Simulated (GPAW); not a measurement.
**Optical response of AgBr**

Aim: the dielectric function of AgBr, and the optical constants that follow from it. The cell comes from an older database entry, whose edges can differ from later determinations, mostly by under a per cent.

Method: DFT, PBE, plane-wave PAW (GPAW data sets), scalar-relativistic, RPA, optical limit, in GPAW 26.7.0.

The database entry behind the starting cell differs from later determinations by our own check (about 0.6 % short of the room-temperature cell), so it need not match the best structure at ambient conditions.

### Step 1. Starting point

Symmetry: Fm-3m, No. 225, cubic system. The conventional cell has a = 5.740 Å, b = 5.740 Å, c = 5.740 Å, α = 90.00°, β = 90.00°, γ = 90.00°. Ag has 6 Br at 2.87 Å nearest. Nearest to Br lie 6 Ag at 2.87 Å. Farther neighbours and most contacts between anions are not listed.

Coordinates:

```xyz
2
Lattice="0.0000 2.8702 2.8702 2.8702 0.0000 2.8702 2.8702 2.8702 0.0000" Properties=species:S:1:pos:R:3 pbc="T T T"
Ag    0.0000    0.0000    0.0000
Br    2.8702    2.8702    2.8702
```

### Step 2. Bands for the response

The response needs many more empty bands than the density does.

This step: DFT, PBE, plane-wave PAW (GPAW data sets), scalar-relativistic, bands at fixed density (GPAW 26.7.0).

File nscf.py:

```python
from ase.dft.bandgap import bandgap
from gpaw import GPAW, FermiDirac

calc = GPAW('gs.gpw').fixed_density(kpts={'size': (10, 10, 10), 'gamma': True}, nbands=42, convergence={'bands': 36},
                                    occupations=FermiDirac(0.001), txt='nscf.txt')
print('gap (eV)', bandgap(calc, output=None)[0])
print('direct gap (eV)', bandgap(calc, direct=True, output=None)[0])
print('top band over the Fermi level (eV)', min(calc.get_eigenvalues(kpt=k)[35] for k in range(len(calc.get_ibz_k_points()))) - calc.get_fermi_level())
calc.write('full.gpw', mode='all')
```

Started as:

```sh
> OMP_NUM_THREADS=1 python nscf.py
```

File df.py:

```python
from gpaw.response.df import DielectricFunction

df = DielectricFunction('full.gpw', frequencies={'type': 'nonlinear', 'domega0': 0.03, 'omega2': 8},
                        ecut=50,
                        eta=0.15,
                        nbands=36,
                        txt='df.txt')
for direction in ['x']:
    df.get_dielectric_function(xc='RPA', direction=direction, filename=f'df_{direction}.csv')
```

What does the calculation give for the electronic dielectric constant ε∞, mean over x, y and z (RPA); and main peak of Im epsilon, first axis?

At this level (PBE, RPA) AgBr has ε∞ = 5.76 and n = 2.43 at 1550 nm, and Im ε peaks at 4.4 eV. On the mesh the gap is 0.66 eV and the least direct gap 2.62 eV, so on this mesh the band edges lie at different points. Local fields change the static value along x from 6.18 to 5.76 (-7 %).

```
electronic dielectric constant ε∞, mean over x, y and z (by symmetry where fewer were run) (RPA) : 5.76
main peak of Im epsilon, first axis                                                              : 4.40 eV
```

Distinct maxima of Im ε, read by a parabola through the highest points, lie at 4.40 eV (11), 6.29 eV (4.4), 7.88 eV (4.1) and 9.69 eV (3.0). Excitons and phonon-assisted transitions are missing; PBE gaps are as a rule too small, which pulls the onset down and ε∞ up. The sum runs over mesh points, so small or evenly spaced maxima can still be ripples of the mesh. In this version of GPAW the matrix elements of the optical limit are incomplete, which can lower ε − 1 by up to a tenth where first-row anions or d states rule, and shift it by more in d metals.

Measured cost of this study's runs, whether or not they are used above (GPAW, PBE, AgBr, 2 atoms, cutoff 500 eV), all on 1 thread of Arm Neoverse V2, shared host:

| run | k-mesh | local-field cutoff | wall time |
| --- | --- | --- | --- |
| SCF | 7×7×7 | – | 6.7 s |
| states at fixed density | 10×10×10 | – | 52 s |
| dielectric function | 10×10×10 | 50 eV | 8.5 s |

Each time is that of one step. Some steps read the files of earlier runs, which need not all be listed here.

[Machine, clock and banner lines and Python warnings are left out of the logs.]

[Logs are printed without paths, hosts, clocks, repeated set-up lines and the standing remarks that a program may print on its own settings, such as how far it seeks lower states.]

[Hosts, paths, dates, database ids (printed as entryN), source tags and the programs' standing remarks are cut or masked in the printed files.]
